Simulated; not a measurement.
## The interstitial O_i (void) in Si3N4 (P6_3/m) at charge 0

One charge state (0) of a interstitial in Si3N4 (P6_3/m), run in a cell of 126 host atoms with 1 O put in.

Calculated with an electronic-structure code; plane-wave PAW DFT, PBEsol; relaxation and single points of a defect supercell.

### Step 1. The structure

The cell holds 127 atoms: 54 Si, 72 N and 1 O. Cell: a = 13.206 Å, b = 13.206 Å, c = 8.731 Å, α = 90.0°, β = 90.0°, γ = 120.0°. It derives from Si3N4 (space group P6_3/m). Nearest the centre at fractional (0.000, 1.000, 0.667): O127 at 0.00 Å, N117 at 2.52 Å, N121 at 2.52 Å, N112 at 2.52 Å, N76 at 2.52 Å, N69 at 2.52 Å, N84 at 2.52 Å, Si102 at 2.79 Å.

The host's dielectric constants go in as inputs: (4.29, 4.29, 4.37) for the electrons alone, (8.29, 8.29, 8.25) with the ions, from a response run on this crystal (DFPT, PBEsol) at that run's own cell.

The cell's shortest repeat is 8.7 Å.

The run is spin-polarised, with the moment locked to 2 μB.

### Step 2. Relaxing the atoms, PBEsol

Random displacements of about 0.05 Å break the site symmetry at the start, so that the relaxation can reach a distorted minimum if there is one. Forces are taken at one point at (¼, ¼, ¼). The moment is locked at 2 μB to get this spin state; other moments, where tried, are runs of their own.

Contents of q0_M2.relax/input.yaml:

```yaml
crystal:
  lattice:
    - [11.43668588, 6.60297367, 0.0]
    - [-11.43668588, 6.60297367, 0.0]
    - [0.0, 0.0, 8.73076733]
  atoms:
    - { symbol: Si, position: [0.01950046, 0.80655545, 0.25] }
    - { symbol: Si, position: [0.3528338, 0.47322211, 0.25] }
    - { symbol: Si, position: [0.68616713, 0.13988878, 0.25] }
    - { symbol: Si, position: [0.21294502, 0.01950046, 0.08333333] }
    - { symbol: Si, position: [0.54627835, 0.68616713, 0.08333333] }
    - { symbol: Si, position: [0.87961168, 0.3528338, 0.08333333] }
    - { symbol: Si, position: [0.13988878, 0.45372165, 0.08333333] }
    - { symbol: Si, position: [0.47322211, 0.12038832, 0.08333333] }
    - { symbol: Si, position: [0.80655545, 0.78705498, 0.08333333] }
    - { symbol: Si, position: [0.19344455, 0.21294502, 0.25] }
    - { symbol: Si, position: [0.52677789, 0.87961168, 0.25] }
    - { symbol: Si, position: [0.86011122, 0.54627835, 0.25] }
    - { symbol: Si, position: [0.12038832, 0.6471662, 0.25] }
    - { symbol: Si, position: [0.45372165, 0.31383287, 0.25] }
    - { symbol: Si, position: [0.78705498, 0.98049954, 0.25] }
    - { symbol: Si, position: [0.31383287, 0.86011122, 0.08333333] }
    - { symbol: Si, position: [0.6471662, 0.52677789, 0.08333333] }
    - { symbol: Si, position: [0.98049954, 0.19344455, 0.08333333] }
    - { symbol: "N", position: [0.0, 0.66666667, 0.25] }
    - { symbol: "N", position: [0.33333333, 0.33333333, 0.25] }
    - { symbol: "N", position: [0.66666667, 0.0, 0.25] }
    - { symbol: "N", position: [0.0, 0.33333333, 0.08333333] }
    - { symbol: "N", position: [0.33333333, 0.0, 0.08333333] }
    - { symbol: "N", position: [0.66666667, 0.66666667, 0.08333333] }
    - { symbol: "N", position: [0.21345843, 0.45653274, 0.25] }
    - { symbol: "N", position: [0.54679176, 0.12319941, 0.25] }
    - { symbol: "N", position: [0.8801251, 0.78986608, 0.25] }
    - { symbol: "N", position: [0.09025902, 0.8801251, 0.08333333] }
    - { symbol: "N", position: [0.42359235, 0.54679176, 0.08333333] }
    - { symbol: "N", position: [0.75692569, 0.21345843, 0.08333333] }
    - { symbol: "N", position: [0.12319941, 0.57640765, 0.08333333] }
    - { symbol: "N", position: [0.45653274, 0.24307431, 0.08333333] }
    - { symbol: "N", position: [0.78986608, 0.90974098, 0.08333333] }
    - { symbol: "N", position: [0.21013392, 0.09025902, 0.25] }
    - { symbol: "N", position: [0.54346726, 0.75692569, 0.25] }
    - { symbol: "N", position: [0.87680059, 0.42359235, 0.25] }
    - { symbol: "N", position: [0.1198749, 0.21013392, 0.08333333] }
    - { symbol: "N", position: [0.45320824, 0.87680059, 0.08333333] }
    - { symbol: "N", position: [0.78654157, 0.54346726, 0.08333333] }
    - { symbol: "N", position: [0.24307431, 0.78654157, 0.25] }
    - { symbol: "N", position: [0.57640765, 0.45320824, 0.25] }
    - { symbol: "N", position: [0.90974098, 0.1198749, 0.25] }
    - { symbol: Si, position: [0.01950046, 0.80655545, 0.58333333] }
    - { symbol: Si, position: [0.3528338, 0.47322211, 0.58333333] }
    - { symbol: Si, position: [0.68616713, 0.13988878, 0.58333333] }
    - { symbol: Si, position: [0.21294502, 0.01950046, 0.41666667] }
    - { symbol: Si, position: [0.54627835, 0.68616713, 0.41666667] }
    - { symbol: Si, position: [0.87961168, 0.3528338, 0.41666667] }
    - { symbol: Si, position: [0.13988878, 0.45372165, 0.41666667] }
    - { symbol: Si, position: [0.47322211, 0.12038832, 0.41666667] }
    - { symbol: Si, position: [0.80655545, 0.78705498, 0.41666667] }
    - { symbol: Si, position: [0.19344455, 0.21294502, 0.58333333] }
    - { symbol: Si, position: [0.52677789, 0.87961168, 0.58333333] }
    - { symbol: Si, position: [0.86011122, 0.54627835, 0.58333333] }
    - { symbol: Si, position: [0.12038832, 0.6471662, 0.58333333] }
    - { symbol: Si, position: [0.45372165, 0.31383287, 0.58333333] }
    - { symbol: Si, position: [0.78705498, 0.98049954, 0.58333333] }
    - { symbol: Si, position: [0.31383287, 0.86011122, 0.41666667] }
    - { symbol: Si, position: [0.6471662, 0.52677789, 0.41666667] }
    - { symbol: Si, position: [0.98049954, 0.19344455, 0.41666667] }
    - { symbol: "N", position: [0.0, 0.66666667, 0.58333333] }
    - { symbol: "N", position: [0.33333333, 0.33333333, 0.58333333] }
    - { symbol: "N", position: [0.66666667, 0.0, 0.58333333] }
    - { symbol: "N", position: [0.0, 0.33333333, 0.41666667] }
    - { symbol: "N", position: [0.33333333, 0.0, 0.41666667] }
    - { symbol: "N", position: [0.66666667, 0.66666667, 0.41666667] }
    - { symbol: "N", position: [0.21345843, 0.45653274, 0.58333333] }
    - { symbol: "N", position: [0.54679176, 0.12319941, 0.58333333] }
    - { symbol: "N", position: [0.8801251, 0.78986608, 0.58333333] }
    - { symbol: "N", position: [0.09025902, 0.8801251, 0.41666667] }
    - { symbol: "N", position: [0.42359235, 0.54679176, 0.41666667] }
    - { symbol: "N", position: [0.75692569, 0.21345843, 0.41666667] }
    - { symbol: "N", position: [0.12319941, 0.57640765, 0.41666667] }
    - { symbol: "N", position: [0.45653274, 0.24307431, 0.41666667] }
    - { symbol: "N", position: [0.78986608, 0.90974098, 0.41666667] }
    - { symbol: "N", position: [0.21013392, 0.09025902, 0.58333333] }
    - { symbol: "N", position: [0.54346726, 0.75692569, 0.58333333] }
    - { symbol: "N", position: [0.87680059, 0.42359235, 0.58333333] }
    - { symbol: "N", position: [0.1198749, 0.21013392, 0.41666667] }
    - { symbol: "N", position: [0.45320824, 0.87680059, 0.41666667] }
    - { symbol: "N", position: [0.78654157, 0.54346726, 0.41666667] }
    - { symbol: "N", position: [0.24307431, 0.78654157, 0.58333333] }
    - { symbol: "N", position: [0.57640765, 0.45320824, 0.58333333] }
    - { symbol: "N", position: [0.90974098, 0.1198749, 0.58333333] }
    - { symbol: Si, position: [0.01950046, 0.80655545, 0.91666667] }
    - { symbol: Si, position: [0.3528338, 0.47322211, 0.91666667] }
    - { symbol: Si, position: [0.68616713, 0.13988878, 0.91666667] }
    - { symbol: Si, position: [0.21294502, 0.01950046, 0.75] }
    - { symbol: Si, position: [0.54627835, 0.68616713, 0.75] }
    - { symbol: Si, position: [0.87961168, 0.3528338, 0.75] }
    - { symbol: Si, position: [0.13988878, 0.45372165, 0.75] }
    - { symbol: Si, position: [0.47322211, 0.12038832, 0.75] }
    - { symbol: Si, position: [0.80655545, 0.78705498, 0.75] }
    - { symbol: Si, position: [0.19344455, 0.21294502, 0.91666667] }
    - { symbol: Si, position: [0.52677789, 0.87961168, 0.91666667] }
    - { symbol: Si, position: [0.86011122, 0.54627835, 0.91666667] }
    - { symbol: Si, position: [0.12038832, 0.6471662, 0.91666667] }
    - { symbol: Si, position: [0.45372165, 0.31383287, 0.91666667] }
    - { symbol: Si, position: [0.78705498, 0.98049954, 0.91666667] }
    - { symbol: Si, position: [0.31383287, 0.86011122, 0.75] }
    - { symbol: Si, position: [0.6471662, 0.52677789, 0.75] }
    - { symbol: Si, position: [0.98049954, 0.19344455, 0.75] }
    - { symbol: "N", position: [0.0, 0.66666667, 0.91666667] }
    - { symbol: "N", position: [0.33333333, 0.33333333, 0.91666667] }
    - { symbol: "N", position: [0.66666667, 0.0, 0.91666667] }
    - { symbol: "N", position: [0.0, 0.33333333, 0.75] }
    - { symbol: "N", position: [0.33333333, 0.0, 0.75] }
    - { symbol: "N", position: [0.66666667, 0.66666667, 0.75] }
    - { symbol: "N", position: [0.21345843, 0.45653274, 0.91666667] }
    - { symbol: "N", position: [0.54679176, 0.12319941, 0.91666667] }
    - { symbol: "N", position: [0.8801251, 0.78986608, 0.91666667] }
    - { symbol: "N", position: [0.09025902, 0.8801251, 0.75] }
    - { symbol: "N", position: [0.42359235, 0.54679176, 0.75] }
    - { symbol: "N", position: [0.75692569, 0.21345843, 0.75] }
    - { symbol: "N", position: [0.12319941, 0.57640765, 0.75] }
    - { symbol: "N", position: [0.45653274, 0.24307431, 0.75] }
    - { symbol: "N", position: [0.78986608, 0.90974098, 0.75] }
    - { symbol: "N", position: [0.21013392, 0.09025902, 0.91666667] }
    - { symbol: "N", position: [0.54346726, 0.75692569, 0.91666667] }
    - { symbol: "N", position: [0.87680059, 0.42359235, 0.91666667] }
    - { symbol: "N", position: [0.1198749, 0.21013392, 0.75] }
    - { symbol: "N", position: [0.45320824, 0.87680059, 0.75] }
    - { symbol: "N", position: [0.78654157, 0.54346726, 0.75] }
    - { symbol: "N", position: [0.24307431, 0.78654157, 0.91666667] }
    - { symbol: "N", position: [0.57640765, 0.45320824, 0.91666667] }
    - { symbol: "N", position: [0.90974098, 0.1198749, 0.91666667] }
    - { symbol: O, position: [0.0, 1.0, 0.666667] }
  host:
    repeats: [1, 1, 3]
    atoms:
      - { symbol: Si, position: [0.01950046, 0.80655545, 0.75] }
      - { symbol: Si, position: [0.3528338, 0.47322211, 0.75] }
      # ... 40 more atoms of the perfect host
basis:
  ecutwfc: 420
  xc_grid: 2
hamiltonian:
  xc: pbesol
  pseudopotentials: { kind: paw, paw: { folder: soft_1 }, xc_functional: pbe }
kpoints:
  mp_grid: { grid: [1, 1, 1], shift: [0.25, 0.25, 0.25] }
magnetization:
  spin_polarized: true
  initial_magnetization: 2
  spin_locking: { lock_magnetization: hard }
scf:
  occupations: { method: fixed }
  max_iter: 100
output:
  forces: true
  charged_corrections:
    epsilon: [4.29, 4.29, 4.37]
    static_epsilon: [8.29, 8.29, 8.25]
    defect_position: [0.0, 1.0, 0.666667]
relax:
  f_tol: 0.02
  max_steps: 80
  random_displacement: { amplitude: 0.05, seed: 2161 }
checkpoint:
  write: "../q0_M2.relax.run"
  compress: false
  write_wavefunctions: true
  write_every: 100000
```

Launch:

```sh
dft run input.yaml --threads 4 --pin off --max-ram 15073MiB --backend cpu --events-out ev --progress --plain --runs-dir out
```

Numbers of over 12 decimals in the logs are rounded to 6 here.

The program printed:

```text
[... repeated set-up lines and file paths are left out, and long positions are rounded to six places ...]
Engine: dft, aarch64-unknown-linux-gnu
Pseudopotentials: kind: paw
Pseudopotential: Si, paw, valence charge 4, recommended cutoff 420 eV (normal), soft_1/Si.paw
Pseudopotential: N, paw, valence charge 5, recommended cutoff 420 eV (normal), soft_1/N.paw
Pseudopotential: O, paw, valence charge 6, recommended cutoff 420 eV (normal), soft_1/O.paw
Functional definition: PBEsol
  exchange = pbesol_x
  correlation = pbesol_c
Crystal: 127 atoms, lattice volume = 1318.628 Å³
Basis set: ecut = 420 eV, 25805 PW (Γ), exchange–correlation on 180×180×120 points (8 copies of the dense FFT grid, shifted against one another)
Bands: 419, of which v1, the nominal top of the filled ones, is band 291 counted from 1 (290 counted from 0)
Symmetry: 1 space group operations
k-points: 1
Non-local potential: Si, projectors of the file, l = 0: 2, l = 1: 2, l = 2: 1
Non-local potential: N, projectors of the file, l = 0: 2, l = 1: 2, l = 2: 1
Non-local potential: O, projectors of the file, l = 0: 2, l = 1: 2, l = 2: 1
PAW form: soft (Blöchl's): semilocal exchange-correlation on the pseudo side does not see the compensation charge
PAW frozen core: Si, regenerated for the run's functional, and the local potential with it (the file was generated under x = pbe(κ = 0.804, μ = 0.219515), c = pbe(β = 0.066725))
PAW frozen core: N, regenerated for the run's functional, and the local potential with it (the file was generated under x = pbe(κ = 0.804, μ = 0.219515), c = pbe(β = 0.066725))
PAW frozen core: O, regenerated for the run's functional, and the local potential with it (the file was generated under x = pbe(κ = 0.804, μ = 0.219515), c = pbe(β = 0.066725))
PAW one-centre angular grid: Si, 110 points (default); XC on 64 Gauss nodes
PAW one-centre angular grid: N, 110 points (default); XC on 64 Gauss nodes
PAW one-centre angular grid: O, 110 points (default); XC on 64 Gauss nodes
Starting moments: Σ|m| = 2 μB on 127 of 127 sites
Initial wavefunctions: pseudopotential atomic-orbital guess
Functional: x = pbesol(κ = 0.804, μ = 0.123457), c = pbesol(β = 0.046)
SCF iter   1: F=—  HF=-61613.658939 eV  |F-HF|=—  |Δ(HF+E_count)|=         —  Δρ=7.94e-2 (↑7.39e-2 ↓7.94e-2)  dr2=3.20e2  dr2_m=2.25e0  M=2.000 μB ∫|m|=2.031 μB  β_m=0.30  ethr=3.10e-3  ⟨swp⟩=6.0  Hψ=3343  notcnv=0  defer=239
preconditioner: auto → Resta (q_TF=auto, 2.381 Å⁻¹)  ε∞=3.6  [insulator: Δε(μ)=0.168 eV  Ē_g=15.321 eV  n_scr=282 (ndim 8)  ℏωp=24.7 eV  f_vac=0.009  ε∞_Penn≈3.6]
spin=Collinear: Resta preconditioning applied to the charge; magnetization (m = ρ↑ − ρ↓) channel mixes plain (no charge-response kernel on spin).
SCF iter   2: F=—  HF=-61537.515466 eV  |F-HF|=—  |Δ(HF+E_count)|=    7.61e1  Δρ=4.07e-2 (↑3.94e-2 ↓4.07e-2)  dr2=8.01e1  dr2_m=1.54e0  M=2.000 μB ∫|m|=2.042 μB  β_m=0.44  ethr=3.10e-3  ⟨swp⟩=4.0  Hψ=1453  notcnv=0  defer=250
SCF iter   3: F=—  HF=-61516.000090 eV  |F-HF|=—  |Δ(HF+E_count)|=    2.15e1  Δρ=1.55e-2 (↑1.47e-2 ↓1.55e-2)  dr2=5.65e0  dr2_m=2.08e-1  M=2.000 μB ∫|m|=2.067 μB  β_m=0.60  ethr=3.10e-3  ⟨swp⟩=3.0  Hψ=1431  notcnv=0  defer=251
SCF iter   4: F=—  HF=-61515.409429 eV  |F-HF|=—  |Δ(HF+E_count)|=   5.91e-1  Δρ=7.11e-3 (↑6.16e-3 ↓7.11e-3)  dr2=2.13e0  dr2_m=2.39e-2  M=2.000 μB ∫|m|=2.134 μB  β_m=0.54  ethr=9.70e-4  ⟨swp⟩=2.5  Hψ=1209  notcnv=0  defer=251
SCF iter   5: F=—  HF=-61515.127411 eV  |F-HF|=—  |Δ(HF+E_count)|=   2.82e-1  Δρ=1.94e-3 (↑1.12e-3 ↓1.94e-3)  dr2=1.24e-1  dr2_m=9.51e-3  M=2.000 μB ∫|m|=2.119 μB  β_m=0.57  ethr=3.66e-4  ⟨swp⟩=3.0  Hψ=1262  notcnv=0  defer=251
SCF iter   6: F=—  HF=-61515.139190 eV  |F-HF|=—  |Δ(HF+E_count)|=   1.18e-2  Δρ=6.80e-4 (↑5.81e-4 ↓6.80e-4)  dr2=1.89e-2  dr2_m=6.35e-4  M=2.000 μB ∫|m|=2.122 μB  β_m=0.79  ethr=2.12e-5  ⟨swp⟩=2.5  Hψ=1238  notcnv=0  defer=252
[...]
relax step  10: F+E_penalty+E_count = -61519.79214367 eV  Δ(F+E_penalty+E_count) = -4.487e-4 eV  max|allowed force component| = 7.683e-3 eV/Å  Δτ_max = 0.0580 Å  (9 SCF iters, accepted)
relax step  12: F+E_penalty+E_count = -61519.79218208 eV  Δ(F+E_penalty+E_count) = -3.841e-5 eV  max|allowed force component| = 1.984e-3 eV/Å  Δτ_max = 0.0112 Å  (7 SCF iters, accepted)
NSCF: frozen V_eff on 1 k-points
[...]
SCF converged after 7 iterations
Stability checked in part: among states of this total moment the steps that led to this state did not find it unstable. No probe was made; neither looks for a lower state of another moment (fixed_total_moment; see scf.lower_state_search)
Magnetization: 2.0000 μB (292.0000 up, 290.0000 down)
Absolute magnetization: 2.1107 μB (∫|ρ↑−ρ↓|, with the PAW one-centre terms)
Spin contamination: 0.0075 ħ² per cell (⟨S²⟩ above its minimum at these occupations)
Per-site moments (μB) at R_I (Å): [(-4.956289533859267e-6, 0.715205), (1.0237029172431188e-5, 0.715079), (6.92765106322392e-6, 0.715578), [... 124 left out ...]
Free energy (F): -61519.792182 eV
Harris-Foulkes:  -61519.792182 eV  (|F-HF|=2.97e-9)
Internal energy: -61519.792182 eV  (E = F + TS)
E sigma→0 (E₀):  -61519.792182 eV
Fermi energy:    8.194837 (↑ 7.942716, ↓ 8.194837) eV
--- Per-component energies (eV) ---
  E_band       = 518.174142
  E_kinetic    = 12111.734597
  E_local      = -18250.237442  (includes V_loc(G=0)·N_el)
  E_nonlocal   = 3724.745745
  E_hartree    = 6395.254759
  E_xc         = -7442.271426
  E_vxc        = -8219.270302  (∫ρ·V_xc dr)
  E_paw        = -35950.436514  (= ΣΔE_a)
  E_vpaw       = -1639.373605  (= ΣTr[D̂ρ^β])
  E_aug_tail   = 0.065167  (compensation charges beyond the density's cutoff)
  E_ewald      = -22112.409748
  E_core_change = 3.762680  (= ΣΔE_core)
  E_smearing   = -0.000000  (= −TS)
  E_closure    = -0.000000  (closes the sum)
  Σ components = -61519.792182   (vs F -61519.792182, Δ=0.00e0)
--- Forces (eV/Å), atoms counted from 1 ---
  atom   1  Si     0.00022694     0.00066242     0.00028324
  atom   2  Si     0.00001914    -0.00025892    -0.00042239
  [... 66 atoms left out ...]
  atom  69  N     -0.00134040     0.00058840     0.00062886
  [... 6 atoms left out ...]
  atom  76  N     -0.00045919    -0.00082246     0.00047231
  [... 7 atoms left out ...]
  atom  84  N      0.00021921     0.00075837     0.00020465
  [... 3 atoms left out ...]
  atom  88  Si     0.00047695    -0.00198438     0.00011599
  [... 4 atoms left out ...]
  atom  93  Si    -0.00031569     0.00003555     0.00057040
  [... 8 atoms left out ...]
  atom 102  Si     0.00150235    -0.00042437     0.00064596
  [... 9 atoms left out ...]
  atom 112  N      0.00002102     0.00044786     0.00057820
  [... 4 atoms left out ...]
  atom 117  N      0.00015854    -0.00074229     0.00044484
  [... 3 atoms left out ...]
  atom 121  N     -0.00081740     0.00034198     0.00069381
  [... 5 atoms left out ...]
  atom 127  O      0.00035449    -0.00021977    -0.00028746
  max |Σ_I F_I| component: 1.52e-5 eV/Å
--- Band table (eV) ---
  k-point 0 ↑: bands = ["-9.9053", "-9.6932", "-9.6106", "-9.3908", [... 411 left out ...] "17.2418", "17.2537", "17.2652", "17.2870"]
  k-point 0 ↓: bands = ["-9.7902", "-9.6230", "-9.6053", "-9.1556", [... 411 left out ...] "17.2483", "17.2591", "17.2690", "17.3063"]
--- Relaxed structure (12 steps of the walk, 10 accepted, 0 SCFs on fresh bases) ---
  F+E_penalty+E_count = -61519.79218208 eV   max|allowed force component| = 1.984e-3 eV/Å
  atoms:
    - { symbol: Si, position: [0.019531, 0.806819, 0.249377] }
    - { symbol: Si, position: [0.352758, 0.473018, 0.249374] }
    [... 66 atoms left out ...]
    - { symbol: N, position: [0.878425, 0.786202, 0.582316] }
    [... 6 atoms left out ...]
    - { symbol: N, position: [0.213740, 0.092061, 0.582318] }
    [... 7 atoms left out ...]
    - { symbol: N, position: [0.907907, 0.121486, 0.582331] }
    [... 3 atoms left out ...]
    - { symbol: Si, position: [0.213303, 0.020329, 0.749361] }
    [... 4 atoms left out ...]
    - { symbol: Si, position: [0.807122, 0.786651, 0.749366] }
    [... 8 atoms left out ...]
    - { symbol: Si, position: [0.979646, 0.192805, 0.749373] }
    [... 9 atoms left out ...]
    - { symbol: N, position: [0.091546, 0.878750, 0.749367] }
    [... 4 atoms left out ...]
    - { symbol: N, position: [0.787226, 0.908349, 0.749369] }
    [... 3 atoms left out ...]
    - { symbol: N, position: [0.121241, 0.212730, 0.749371] }
    [... 5 atoms left out ...]
    - { symbol: O, position: [2.856063074579973e-5, 0.999952, 0.748578] }
```

Elapsed: 14 min, on 4 threads of Arm Neoverse V1, shared host; peak memory 5.6 GiB; 56 min of CPU time.

Relaxation path:

| step | energy less that of the first step (eV) | largest force component (eV/Å) |
| --- | --- | --- |
| 1 | 0.0000 | 2.9252 |
| 2 | -2.9850 | 1.7384 |
| 3 | -4.6090 | 0.0898 |
| 4 | -4.6151 | 0.0512 |
| 5 | -4.6210 | 0.0488 |
| 6 | -4.6266 | 0.0605 |
| 7 | -4.6352 | 0.0121 |
| 8 | -4.6352 | 0.0121 |
| 9 | -4.6307 | 0.0936 |
| 10 | -4.6357 | 0.0077 |
| 11 | -4.6355 | 0.0280 |
| 12 | -4.6357 | 0.0020 |

Relaxation steps 9, 11 were tried and not accepted.

The atoms that moved most (Å, from the sites as typed, ahead of the random displacement):

| atom | dx | dy | dz | length |
| --- | --- | --- | --- | --- |
| O127 | 0.000 | 0.000 | 0.715 | 0.715 |
| N69 | 0.021 | -0.035 | -0.009 | 0.042 |
| N76 | 0.020 | 0.036 | -0.009 | 0.042 |
| N84 | -0.040 | -0.001 | -0.009 | 0.041 |
| N111 | 0.021 | -0.034 | -0.002 | 0.040 |
| N118 | 0.019 | 0.035 | -0.002 | 0.040 |
| N126 | -0.040 | -0.001 | -0.002 | 0.040 |
| N121 | -0.015 | 0.027 | -0.006 | 0.031 |

The largest force component ends at 0.0020 eV/Å, within the tolerance of 0.02 eV/Å. The energy fell by 4.64 eV, counted from the randomly displaced start.

Neighbours of O127 at the end:

| atom | distance (Å) |
| --- | --- |
| N112 | 2.441 |
| N121 | 2.441 |
| N117 | 2.442 |
| Si102 | 2.692 |
| Si88 | 2.692 |
| Si93 | 2.692 |
| N84 | 2.849 |
| N76 | 2.849 |
| N69 | 2.850 |
| N126 | 2.855 |
| N118 | 2.855 |
| N111 | 2.856 |

[end of part 1 of 2]

[Logs are printed without paths, hosts, clocks, repeated set-up lines and the standing remarks that a program may print on its own settings, such as how far it seeks lower states.]

[Hosts, paths, dates, database ids (printed as entryN), source tags and the programs' standing remarks are cut or masked in the printed files.]

[A defect's name tells the site on which it was built; relaxed atoms can leave that site.]

[For some hosts the program warned that the k-mesh of the response run may be too coarse for force constants and the static dielectric constant; such warnings are not shown here.]
